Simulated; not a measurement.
**InAs (F-43m): thermal expansion from first principles**

It takes space group F-43m (No. 216, cubic). Conventional cell: a = 6.255 Å, b = 6.255 Å, c = 6.255 Å, α = 90.00°, β = 90.00°, γ = 90.00°. Nearest to In lie 4 As at 2.71 Å. Nearest to As lie 4 In at 2.71 Å. Farther neighbours are not listed.

```yaml
method: DFT RPBE, scalar-relativistic, plane waves, PAW
program: unnamed code
settings_of_one_run: cutoff 487.2 eV, 12×12×12 k-mesh, Methfessel-Paxton occupations, smearing width 0.2 eV, highest temperature 800 K, 2×2×2 q-mesh
cost: 6 runs, 56 min in all on 4 threads of Arm Neoverse V2, shared host (the runs of this entry)
notes: The database entry behind the starting cell differs from later determinations by our own check (about 0.4 % short). The program’s warnings: phonon interpolation lacks quadrupole term and thermal expansion settings. The q-mesh is coarse, and the expansion can converge slowly with it. C_P at room temperature is 96 % of the classical 3R an atom. In this metal the study includes the electrons’ free energy, which adds a term that grows with temperature, so the heat capacities need not level off at 3R. The program warned that the phonons of some cells were interpolated without the dipole term. This functional closes the gap of a crystal that is a semiconductor, so the runs use smearing; on a Γ-centred mesh partly filled states at the band edge can then soften the optical modes and make the results hang on the k-mesh, which was not tested here.
settings_of_these_figures: RPBE, 487.2 eV, k 12×12×12, q 2×2×2
volume_expansion_coefficient_at_298_k: 21.07 1e-6/K
c_p_at_298_k: 24.06 J/mol-atom/K
entropy_at_298_k: 40.67 J/mol-atom/K
isothermal_bulk_modulus_at_298_k: 40.98 GPa
grueneisen_parameter_at_298_k: 0.6684
volume_at_298_k: 30.80 Å³/atom
principal_linear_expansion_coefficients_at_298_k: 7.022, 7.022, 7.022 1e-6/K
```

Near room temperature InAs expands by 21.1 × 10⁻⁶/K in volume by RPBE, with C_P = 24.1 J/(mol K) per mole of atoms and B_T = 41.0 GPa. At low temperature the volume shrinks on warming, because modes with negative Grüneisen parameters outweigh the rest; the coefficient turns positive near 60 K.

[Logs are printed without paths, hosts, clocks, repeated set-up lines and the standing remarks that a program may print on its own settings, such as how far it seeks lower states.]

[Hosts, paths, dates, database ids (printed as entryN), source tags and the programs' standing remarks are cut or masked in the printed files.]

[A step with changed settings may run another functional than the one named; its input shows which.]
